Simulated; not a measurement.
# Charge state 0 of Y_Zr in ZrO2 (P2_1/c)

How does the lattice of ZrO2 (P2_1/c) respond to Y_Zr at charge 0, and which states lie at the filling edge? The model is a cell of 96 host atoms with 1 Zr taken out and 1 Y put in.

Program: an electronic-structure code. Level of theory: plane-wave PAW DFT, r2SCAN; relaxation and single points of a defect supercell. Results are calculated unless marked as measured.

## 1. Set-up

The cell holds 96 atoms: 31 Zr, 64 O and 1 Y. Its edges and angles: a = 10.304 Å, b = 10.454 Å, c = 10.658 Å, α = 90.0°, β = 99.4°, γ = 90.0°. It derives from ZrO2 (space group P2_1/c). Nearest the centre at fractional (0.638, 0.521, 0.605): Y88 at 0.00 Å, O90 at 2.05 Å, O24 at 2.07 Å, O68 at 2.15 Å, O77 at 2.16 Å, O91 at 2.17 Å, O93 at 2.26 Å, O58 at 2.27 Å.

The host's dielectric constants go in as inputs: principal values (4.99, 5.46, 5.48) for the electrons alone, principal values (17.55, 22.75, 24.92) with the ions, computed on the host (DFPT, PBEsol, on the r2SCAN cell), and a cell off the functional's own equilibrium shifts the ionic part.

The cell's shortest repeat is 10.3 Å.

The run is spin-polarised, with the moment locked to 1 μB.

## 2. Relaxation, r2SCAN

Each atom starts 0.05 Å or so off its site in a random direction. Forces are taken at one point at (¼, ¼, ¼). The electron count is odd, so at least one spin is unpaired; this run locks the moment at 1 μB.

q0_M1.relax/input.yaml reads:

```yaml
crystal:
  lattice:
    - [5.15224356, 0.0, 0.00176417]
    - [0.0, 5.22701853, 0.0]
    - [-0.87177064, 0.0, 5.25741753]
  atoms:
    - { symbol: Zr, position: [0.7238563, 0.95788826, 0.79024022] }
    - { symbol: Zr, position: [0.7238563, 0.54211174, 0.29024022] }
    - { symbol: Zr, position: [0.2761437, 0.45788826, 0.70975978] }
    - { symbol: Zr, position: [0.2761437, 0.04211174, 0.20975978] }
    - { symbol: O, position: [0.06920479, 0.16631108, 0.84402479] }
    - { symbol: O, position: [0.06920479, 0.33368892, 0.34402479] }
    - { symbol: O, position: [0.55039684, 0.25737204, 0.0220931] }
    - { symbol: O, position: [0.44960316, 0.75737204, 0.4779069] }
    - { symbol: O, position: [0.55039684, 0.24262796, 0.5220931] }
    - { symbol: O, position: [0.44960316, 0.74262796, 0.9779069] }
    - { symbol: O, position: [0.93079521, 0.66631108, 0.65597521] }
    - { symbol: O, position: [0.93079521, 0.83368892, 0.15597521] }
  supercell: [2, 2, 2]
  defects: [{ substitution: { at: 87, symbol: "Y" } }]
basis:
  ecutwfc: 500
  xc_grid: 2
hamiltonian:
  xc: r2scan
  pseudopotentials: { kind: paw, paw: { folder: soft_1 } }
kpoints:
  mp_grid: { grid: [1, 1, 1], shift: [0.25, 0.25, 0.25] }
magnetization:
  spin_polarized: true
  initial_magnetization: 1
  spin_locking: { lock_magnetization: hard }
scf:
  occupations: { method: fixed }
  max_iter: 60
output:
  forces: true
  charged_corrections:
    epsilon: [[5.41, 0.0, 0.17], [0.0, 5.46, 0.0], [0.17, 0.0, 5.06]]
    static_epsilon: [[24.57, 0.0, 1.56], [0.0, 22.75, 0.0], [1.56, 0.0, 17.9]]
relax:
  f_tol: 0.02
  max_steps: 80
  random_displacement: { amplitude: 0.05, seed: 7603 }
checkpoint:
  write: "../q0_M1.relax.run"
  compress: false
  write_wavefunctions: true
  write_every: 100000
```

Launch:

```console
$ dft run input.yaml --threads 4 --pin off --max-ram 15073MiB --backend cpu --events-out ev --progress --plain --runs-dir out
```

Numbers of over 12 decimals in the logs are rounded to 6 here.

The log of the run:

```text
[... repeated set-up lines and file paths are left out, and long positions are rounded to six places ...]
Warning: This run holds its total moment fixed (magnetization.spin_locking.lock_magnetization: hard) and mixes its density by anderson or broyden (scf.mixing.algorithm, typed or taken by auto). [...]
Engine: dft, aarch64-unknown-linux-gnu
Pseudopotentials: kind: paw
Pseudopotential: Zr, paw, valence charge 12, recommended cutoff 500 eV (meta_gga), soft_1/Zr.paw
Pseudopotential: O, paw, valence charge 6, recommended cutoff 500 eV (meta_gga), soft_1/O.paw
Pseudopotential: Y, paw, valence charge 11, recommended cutoff 500 eV (meta_gga), soft_1/Y.paw
Functional definition: r2SCAN
  parameter k0 = 0.174
  parameter k1 = 0.065
  parameter a1 = 4.9479
  exchange = r2scan_x(k0 = k0, k1 = k1, a1 = a1)
  correlation = r2scan_c
Crystal: 96 atoms, lattice volume = 1132.759 Å³
Basis set: ecut = 500 eV, 28759 PW (Γ), exchange–correlation on 160×160×160 points (8 copies of the dense FFT grid, shifted against one another)
Bands: 480, of which v1, the nominal top of the filled ones, is band 384 counted from 1 (383 counted from 0)
Symmetry: 1 space group operations
k-points: 1
Non-local potential: Zr, projectors of the file, l = 0: 3, l = 1: 2, l = 2: 2, l = 3: 1
Non-local potential: O, projectors of the file, l = 0: 2, l = 1: 2, l = 2: 1
Non-local potential: Y, projectors of the file, l = 0: 3, l = 1: 2, l = 2: 2, l = 3: 1
PAW form: soft (Blöchl's): semilocal exchange-correlation on the pseudo side does not see the compensation charge
PAW frozen core: Zr, regenerated for the run's functional (the file was generated under x = pbe(κ = 0.804, μ = 0.219515), c = pbe(β = 0.066725))
PAW frozen core: O, regenerated for the run's functional (the file was generated under x = pbe(κ = 0.804, μ = 0.219515), c = pbe(β = 0.066725))
PAW frozen core: Y, regenerated for the run's functional (the file was generated under x = pbe(κ = 0.804, μ = 0.219515), c = pbe(β = 0.066725))
PAW one-centre angular grid: Zr, 590 points (default); XC on 160 Gauss nodes
PAW one-centre angular grid: O, 302 points (default); XC on 160 Gauss nodes
PAW one-centre angular grid: Y, 590 points (default); XC on 160 Gauss nodes
Initial density: superposition of atomic densities (chi_scale 0.1, normalization cell, long waves kept (reshape's long-wave potential 0.05 eV rms))
Starting moments: Σ|m| = 1 μB on 96 of 96 sites
Initial wavefunctions: pseudopotential atomic-orbital guess
Functional: x = r2scan, c = r2scan; τ floored in thin density (d = 2e-4 eV/Å³)
SCF iter   1: F=—  HF=-170480.229687 eV  |F-HF|=—  |Δ(HF+E_count)|=         —  Δρ=3.16e-2 (↑3.14e-2 ↓3.16e-2)  dr2=4.82e1  dr2_τ=2.15e0  dr2_m=8.99e-2  M=1.000 μB ∫|m|=1.076 μB  β_m=1.20  ethr=3.10e-3  ⟨swp⟩=5.0  Hψ=2626  notcnv=0  defer=188
preconditioner: auto → Resta (q_TF=auto, 2.557 Å⁻¹)  ε∞=3.7  [insulator: Δε(μ)=0.120 eV  Ē_g=17.825 eV  n_scr=316 (ndim 8)  ℏωp=29.3 eV  f_vac=0.000  ε∞_Penn≈3.7]
spin=Collinear: Resta preconditioning applied to the charge; magnetization (m = ρ↑ − ρ↓) channel mixes plain (no charge-response kernel on spin).
SCF iter   2: F=—  HF=-170479.827557 eV  |F-HF|=—  |Δ(HF+E_count)|=   4.02e-1  Δρ=2.27e-2 (↑2.16e-2 ↓2.27e-2)  dr2=2.03e1  dr2_τ=3.00e-1  dr2_m=1.75e-1  M=1.000 μB ∫|m|=1.325 μB  β_m=1.20  ethr=3.10e-3  ⟨swp⟩=2.0  Hψ=1421  notcnv=0  defer=185  κ⁻¹=1.0e0(r=1)
SCF iter   3: F=—  HF=-170482.289748 eV  |F-HF|=—  |Δ(HF+E_count)|=    2.46e0  Δρ=1.49e-2 (↑1.45e-2 ↓1.49e-2)  dr2=7.49e0  dr2_τ=1.25e-1  dr2_m=9.37e-2  M=1.000 μB ∫|m|=1.319 μB  β_m=1.20  ethr=2.65e-3  ⟨swp⟩=2.5  Hψ=1236  notcnv=0  defer=188  κ⁻¹=3.0e-1(r=2)
SCF iter   4: F=—  HF=-170483.308855 eV  |F-HF|=—  |Δ(HF+E_count)|=    1.02e0  Δρ=1.10e-2 (↑8.13e-3 ↓1.10e-2)  dr2=3.79e0  dr2_τ=5.45e-2  dr2_m=1.48e-1  M=1.000 μB ∫|m|=1.441 μB  β_m=1.20  ethr=9.77e-4  ⟨swp⟩=3.0  Hψ=1485  notcnv=0  defer=188  κ⁻¹=8.1e-2(r=3)
SCF iter   5: F=—  HF=-170483.353258 eV  |F-HF|=—  |Δ(HF+E_count)|=   4.44e-2  Δρ=8.06e-3 (↑5.49e-3 ↓8.06e-3)  dr2=1.63e0  dr2_τ=3.11e-2  dr2_m=1.15e-1  M=1.000 μB ∫|m|=1.353 μB  β_m=1.20  ethr=4.95e-4  ⟨swp⟩=2.5  Hψ=1167  notcnv=0  defer=189  κ⁻¹=5.8e-2(r=4)
SCF iter   6: F=—  HF=-170483.390028 eV  |F-HF|=—  |Δ(HF+E_count)|=   3.68e-2  Δρ=4.66e-3 (↑1.89e-3 ↓4.66e-3)  dr2=6.45e-1  dr2_τ=8.56e-3  dr2_m=4.35e-2  M=1.000 μB ∫|m|=1.343 μB  β_m=1.20  ethr=2.12e-4  ⟨swp⟩=2.0  Hψ=1225  notcnv=0  defer=189  κ⁻¹=7.6e-3(r=5)
SCF iter   7: F=—  HF=-170483.360860 eV  |F-HF|=—  |Δ(HF+E_count)|=   2.92e-2  Δρ=2.31e-3 (↑1.27e-3 ↓2.31e-3)  dr2=1.65e-1  dr2_τ=1.80e-3  dr2_m=1.04e-2  M=1.000 μB ∫|m|=1.318 μB  β_m=1.20  ethr=8.42e-5  ⟨swp⟩=2.5  Hψ=977  notcnv=0  defer=189  κ⁻¹=1.1e-3(r=6)
SCF iter   8: F=—  HF=-170483.384471 eV  |F-HF|=—  |Δ(HF+E_count)|=   2.36e-2  Δρ=5.79e-3 (↑8.32e-4 ↓5.79e-3)  dr2=8.53e-1  dr2_τ=9.02e-3  dr2_m=8.47e-2  M=1.000 μB ∫|m|=1.372 μB  β_m=1.20  ethr=2.15e-5  ⟨swp⟩=3.0  Hψ=1080  notcnv=0  defer=189  κ⁻¹=9.5e-4(r=7)
SCF iter   9: F=—  HF=-170483.375418 eV  |F-HF|=—  |Δ(HF+E_count)|=   9.05e-3  Δρ=1.75e-3 (↑6.33e-4 ↓1.75e-3)  dr2=8.33e-2  dr2_τ=1.05e-3  dr2_m=7.32e-3  M=1.000 μB ∫|m|=1.310 μB  β_m=1.20  ethr=2.15e-5  ⟨swp⟩=3.0  Hψ=997  notcnv=0  defer=189  κ⁻¹=4.2e-4(r=8)
SCF iter  10: F=—  HF=-170483.377609 eV  |F-HF|=—  |Δ(HF+E_count)|=   2.19e-3  Δρ=9.30e-4 (↑3.11e-4 ↓9.30e-4)  dr2=2.02e-2  dr2_τ=2.38e-4  dr2_m=2.09e-3  M=1.000 μB ∫|m|=1.303 μB  β_m=1.20  ethr=1.09e-5  ⟨swp⟩=2.0  Hψ=1104  notcnv=0  defer=188  κ⁻¹=3.0e-4(r=8)
SCF iter  11: F=—  HF=-170483.378386 eV  |F-HF|=—  |Δ(HF+E_count)|=   7.77e-4  Δρ=2.13e-4 (↑1.70e-4 ↓2.13e-4)  dr2=1.08e-3  dr2_τ=2.27e-5  dr2_m=8.04e-5  M=1.000 μB ∫|m|=1.300 μB  β_m=1.20  ethr=2.63e-6  ⟨swp⟩=1.5  Hψ=779  notcnv=0  defer=187  κ⁻¹=8.7e-5(r=8)
SCF iter  12: F=—  HF=-170483.376784 eV  |F-HF|=—  |Δ(HF+E_count)|=   1.60e-3  Δρ=1.88e-4 (↑1.08e-4 ↓1.88e-4)  dr2=9.01e-4  dr2_τ=1.35e-5  dr2_m=5.69e-5  M=1.000 μB ∫|m|=1.298 μB  β_m=1.20  ethr=1.41e-7  ⟨swp⟩=2.0  Hψ=1409  notcnv=0  defer=185  κ⁻¹=1.9e-5(r=8)
SCF iter  13: F=—  HF=-170483.376917 eV  |F-HF|=—  |Δ(HF+E_count)|=   1.33e-4  Δρ=8.77e-5 (↑4.89e-5 ↓8.77e-5)  dr2=1.57e-4  dr2_τ=3.42e-6  dr2_m=1.44e-5  M=1.000 μB ∫|m|=1.298 μB  β_m=1.20  ethr=1.17e-7  ⟨swp⟩=2.0  Hψ=973  notcnv=0  defer=185  κ⁻¹=1.2e-5(r=8)
SCF iter  14: F=—  HF=-170483.376960 eV  |F-HF|=—  |Δ(HF+E_count)|=   4.27e-5  Δρ=1.30e-4 (↑2.75e-5 ↓1.30e-4)  dr2=4.47e-4  dr2_τ=4.89e-6  dr2_m=4.16e-5  M=1.000 μB ∫|m|=1.298 μB  β_m=1.20  ethr=2.04e-8  ⟨swp⟩=2.0  Hψ=1295  notcnv=0  defer=185  κ⁻¹=6.7e-6(r=8)
[...]
relax step   4: F+E_penalty+E_count = -170486.22721453 eV  Δ(F+E_penalty+E_count) = -3.078e-3 eV  max|allowed force component| = 2.631e-1 eV/Å  Δτ_max = 0.0225 Å  (9 SCF iters, dr2 threshold 4.10e-6 eV, accepted)
relax step   5: F+E_penalty+E_count = -170486.24362289 eV  Δ(F+E_penalty+E_count) = -1.641e-2 eV  max|allowed force component| = 3.284e-2 eV/Å  Δτ_max = 0.0104 Å  (7 SCF iters, dr2 threshold 4.91e-6 eV, accepted)
SCF iter   1: F=—  HF=-170486.245489 eV  |F-HF|=—  |Δ(HF+E_count)|=         —  Δρ=9.62e-5 (↑6.09e-5 ↓9.62e-5)  dr2=2.03e-4  dr2_τ=5.90e-4  dr2_m=1.36e-5  M=1.000 μB ∫|m|=1.324 μB  β_m=1.20  ethr=2.77e-7  ⟨swp⟩=4.0  Hψ=1816  notcnv=0  defer=189
SCF iter   2: F=—  HF=-170486.245848 eV  |F-HF|=—  |Δ(HF+E_count)|=   3.59e-4  Δρ=4.65e-5 (↑4.65e-5 ↓4.42e-5)  dr2=6.03e-5  dr2_τ=1.41e-6  dr2_m=3.66e-7  M=1.000 μB ∫|m|=1.324 μB  β_m=1.20  ethr=2.65e-8  ⟨swp⟩=2.0  Hψ=1778  notcnv=0  defer=183  κ⁻¹=1.0e0(r=1)
SCF iter   3: F=—  HF=-170486.244031 eV  |F-HF|=—  |Δ(HF+E_count)|=   1.82e-3  Δρ=3.19e-5 (↑2.97e-5 ↓3.19e-5)  dr2=2.36e-5  dr2_τ=5.87e-7  dr2_m=4.18e-7  M=1.000 μB ∫|m|=1.324 μB  β_m=1.20  ethr=7.86e-9  ⟨swp⟩=1.5  Hψ=791  notcnv=0  defer=182  κ⁻¹=3.5e-2(r=2)
SCF iter   4: F=—  HF=-170486.244033 eV  |F-HF|=—  |Δ(HF+E_count)|=   2.04e-6  Δρ=1.98e-5 (↑1.95e-5 ↓1.98e-5)  dr2=9.72e-6  dr2_τ=2.47e-7  dr2_m=1.01e-7  M=1.000 μB ∫|m|=1.324 μB  β_m=1.20  ethr=3.08e-9  ⟨swp⟩=2.0  Hψ=1194  notcnv=0  defer=182  κ⁻¹=9.1e-3(r=3)
SCF iter   5: F=—  HF=-170486.244035 eV  |F-HF|=—  |Δ(HF+E_count)|=   1.93e-6  Δρ=1.04e-5 (↑6.87e-6 ↓1.04e-5)  dr2=2.48e-6  dr2_τ=5.13e-8  dr2_m=1.50e-7  M=1.000 μB ∫|m|=1.324 μB  β_m=1.20  ethr=1.27e-9  ⟨swp⟩=2.0  Hψ=1291  notcnv=0  defer=182  κ⁻¹=1.0e-3(r=4)
SCF iter   6: F=—  HF=-170486.244036 eV  |F-HF|=—  |Δ(HF+E_count)|=   3.92e-7  Δρ=3.64e-6 (↑3.00e-6 ↓3.64e-6)  dr2=4.16e-7  dr2_τ=7.30e-9  dr2_m=1.30e-8  M=1.000 μB ∫|m|=1.324 μB  β_m=1.20  ethr=3.23e-10  ⟨swp⟩=2.0  Hψ=1197  notcnv=0  defer=182  κ⁻¹=2.1e-4(r=5)
SCF iter   7: F=—  HF=-170486.244036 eV  |F-HF|=—  |Δ(HF+E_count)|=   9.69e-8  Δρ=1.80e-6 (↑1.68e-6 ↓1.80e-6)  dr2=1.03e-7  dr2_τ=1.82e-9  dr2_m=1.10e-9  M=1.000 μB ∫|m|=1.324 μB  β_m=1.20  ethr=5.43e-11  ⟨swp⟩=2.0  Hψ=1195  notcnv=0  defer=182  κ⁻¹=7.3e-5(r=6)
SCF iter   8: F=-170486.244036 eV  HF=-170486.244036 eV  |F-HF|=3.20e-9  |Δ(HF+E_count)|=   2.93e-8  Δρ=8.99e-7 (↑7.76e-7 ↓8.99e-7)  dr2=1.95e-8  dr2_τ=4.28e-10  dr2_m=5.84e-10  M=1.000 μB ∫|m|=1.324 μB  ethr=1.30e-11  ⟨swp⟩=3.0  Hψ=2252  notcnv=0
SCF 6 converged in 8 iterations: F = -170486.244036 eV  dr2 = 1.95e-8
relax step   6: F+E_penalty+E_count = -170486.24403587 eV  Δ(F+E_penalty+E_count) = -4.130e-4 eV  max|allowed force component| = 1.421e-2 eV/Å  Δτ_max = 0.0017 Å  (8 SCF iters, accepted)
NSCF: frozen V_eff on 1 k-points
the band table was solved once a step of the walk had ended and its energy, with any forces and stress, was formed, with the checks that follow a solve (4018 applications of the Hamiltonian). They found nothing against the state; [...]
iter 1 solved again at ethr=2.56e-12 eV; its pass at ethr=3.10e-3 eV (dr2=1.97e-8 eV) is discarded
SCF iter   1: F=—  HF=-170486.244036 eV  |F-HF|=—  |Δ(HF+E_count)|=         —  Δρ=8.99e-7 (↑7.76e-7 ↓8.99e-7)  dr2=1.96e-8  dr2_τ=4.28e-10  dr2_m=5.84e-10  M=1.000 μB ∫|m|=1.324 μB  β_m=1.20  ethr=2.56e-12  ⟨swp⟩=2.0  Hψ=3297  notcnv=0
SCF iter   2: F=-170486.244036 eV  HF=-170486.244036 eV  |F-HF|=4.86e-9  |Δ(HF+E_count)|=   3.29e-9  Δρ=5.66e-7 (↑5.62e-7 ↓5.66e-7)  dr2=8.64e-9  dr2_τ=1.87e-10  dr2_m=5.79e-11  M=1.000 μB ∫|m|=1.324 μB  ethr=2.56e-12  ⟨swp⟩=2.0  Hψ=1735  notcnv=0
SCF 7 converged in 2 iterations: F = -170486.244036 eV  dr2 = 8.64e-9
NSCF: frozen V_eff on 1 k-points
the band table was solved once a step of the walk had ended and its energy, with any forces and stress, was formed, with the checks that follow a solve (2677 applications of the Hamiltonian). They found nothing against the state; [...]
SCF converged after 2 iterations
Stability not checked: this state was not tested for a lower state beside it, because the mixer in use, unlike msr1, does not test its closes by its own steps (another_mixer; see scf.mixing.algorithm and scf.lower_state_search)
Magnetization: 1.0000 μB (384.0000 up, 383.0000 down)
Absolute magnetization: 1.3243 μB (∫|ρ↑−ρ↓|, with the PAW one-centre terms)
Spin contamination: 0.0036 ħ² per cell (⟨S²⟩ above its minimum at these occupations)
Per-site moments (μB) at R_I (Å): [(-0.00417689, 0.849440), (-0.00294195, 0.850524), (-0.000132131, 0.846215), [... 93 left out ...]
Free energy (F): -170486.244036 eV
Harris-Foulkes:  -170486.244036 eV  (|F-HF|=4.86e-9)
Internal energy: -170486.244036 eV  (E = F + TS)
E sigma→0 (E₀):  -170486.244036 eV
Fermi energy:    9.893008 (↑ 9.891910, ↓ 9.893008) eV
--- Per-component energies (eV) ---
  E_band       = -3614.798506
  E_kinetic    = 21049.108901
  E_local      = -39835.052384  (includes V_loc(G=0)·N_el)
  E_nonlocal   = 5551.933978
  E_hartree    = 13905.463251
  E_xc         = -9414.432905
  E_vxc        = -13146.677713  (∫ρ·V_xc dr)
  E_paw        = -105770.131315  (= ΣΔE_a)
  E_vpaw       = -5847.335342  (= ΣTr[D̂ρ^β])
  E_aug_tail   = 0.016993  (compensation charges beyond the density's cutoff)
  E_vtau       = 802.280337  (kinetic-family band-sum trace: ∫τ·v_τ [+ j·A + Jᵃ·Aᵃ] dr)
  E_ewald      = -55965.845375
  E_core_change = -7.305181  (= ΣΔE_core)
  E_smearing   = -0.000000  (= −TS)
  E_closure    = 0.000000  (closes the sum)
  Σ components = -170486.244036   (vs F -170486.244036, Δ=0.00e0)
--- Forces (eV/Å), atoms counted from 1 ---
  atom   1  Zr    -0.01417063    -0.00975741    -0.00101264
  atom   2  Zr     0.00441082     0.00420605     0.00444608
  [... 21 atoms left out ...]
  atom  24  O      0.00048706    -0.00944498    -0.00187995
  [... 33 atoms left out ...]
  atom  58  O     -0.00244461    -0.00064081    -0.00015130
  [... 9 atoms left out ...]
  atom  68  O      0.00200953     0.00127316    -0.00073625
  [... 8 atoms left out ...]
  atom  77  O      0.00198138     0.01128563    -0.00331856
  [... 9 atoms left out ...]
  atom  87  Zr    -0.00242008    -0.00021119    -0.00287510
  atom  88  Y      0.00245367    -0.00153921    -0.00038580
  [... 1 atom left out ...]
  atom  90  O      0.00052345    -0.00187329     0.00150389
  atom  91  O     -0.00341089    -0.00112119     0.00074739
  [... 1 atom left out ...]
  atom  93  O     -0.00101918    -0.00006946     0.00028943
  [... 3 atoms left out ...]
  max |Σ_I F_I| component: 1.56e-3 eV/Å
--- Band table (eV) ---
  k-point 0 ↑: bands = ["-39.0300", "-39.0224", "-39.0197", "-39.0071", [... 472 left out ...] "17.5385", "17.5667", "17.6091", "17.6403"]
  k-point 0 ↓: bands = ["-39.0343", "-39.0271", "-39.0242", "-39.0115", [... 472 left out ...] "17.5410", "17.5705", "17.6140", "17.6432"]
--- Relaxed structure (6 steps of the walk, 6 accepted, 0 SCFs on fresh bases) ---
  F+E_penalty+E_count = -170486.24403587 eV   max|allowed force component| = 1.421e-2 eV/Å
  atoms:
    - { symbol: Zr, position: [0.358351, 0.478848, 0.394434] }
    - { symbol: Zr, position: [0.360914, 0.270988, 0.145324] }
    [... 21 atoms left out ...]
    - { symbol: O, position: [0.454003, 0.412372, 0.573116] }
    [... 33 atoms left out ...]
    - { symbol: O, position: [0.730155, 0.365410, 0.485714] }
    [... 9 atoms left out ...]
    - { symbol: O, position: [0.731366, 0.370948, 0.745358] }
    [... 8 atoms left out ...]
    - { symbol: O, position: [0.527618, 0.586675, 0.412413] }
    [... 9 atoms left out ...]
    - { symbol: Zr, position: [0.638382, 0.730288, 0.853986] }
    - { symbol: Y, position: [0.638993, 0.517062, 0.604617] }
    [... 1 atom left out ...]
    - { symbol: O, position: [0.531473, 0.675471, 0.674752] }
    - { symbol: O, position: [0.780049, 0.633246, 0.503816] }
    [... 1 atom left out ...]
    - { symbol: O, position: [0.779904, 0.624727, 0.765183] }
    [... 3 atoms left out ...]
```

Run time: 11 min. Hardware: 4 threads of Arm Neoverse V2, shared host; peak memory 7.7 GiB; 45 min of CPU time.

Relaxation path:

| step | energy less that of the first step (eV) | largest force component (eV/Å) |
| --- | --- | --- |
| 1 | 0.0000 | 3.0388 |
| 2 | -2.2786 | 0.9032 |
| 3 | -2.8472 | 0.2405 |
| 4 | -2.8502 | 0.2631 |
| 5 | -2.8667 | 0.0328 |
| 6 | -2.8671 | 0.0142 |

The atoms that moved most (Å, from the sites as typed, ahead of the random displacement, the mean shift of all atoms taken out):

| atom | dx | dy | dz | length |
| --- | --- | --- | --- | --- |
| O68 | 0.062 | -0.081 | 0.071 | 0.124 |
| O24 | -0.103 | -0.047 | -0.048 | 0.123 |
| O77 | -0.050 | 0.036 | -0.098 | 0.115 |
| O91 | 0.068 | 0.047 | -0.073 | 0.110 |
| O90 | -0.032 | 0.090 | 0.032 | 0.100 |
| O58 | 0.066 | -0.062 | -0.031 | 0.096 |
| O93 | 0.047 | 0.035 | 0.047 | 0.075 |
| O10 | -0.073 | -0.015 | -0.008 | 0.075 |

The largest force component ends at 0.0142 eV/Å, within the tolerance of 0.02 eV/Å. The energy fell by 2.87 eV, counted from the randomly displaced start.

Neighbours of Y88 at the end:

```csv
atom,distance (Å)
O24,2.176
O90,2.191
O68,2.241
O91,2.292
O77,2.297
O58,2.322
O93,2.344
Zr1,3.380
```

[end of part 1 of 2]

[Logs are printed without paths, hosts, clocks, repeated set-up lines and the standing remarks that a program may print on its own settings, such as how far it seeks lower states.]

[Hosts, paths, dates, database ids (printed as entryN), source tags and the programs' standing remarks are cut or masked in the printed files.]

[A defect's name tells the site on which it was built; relaxed atoms can leave that site.]

[For some hosts the program warned that the k-mesh of the response run may be too coarse for force constants and the static dielectric constant; such warnings are not shown here.]
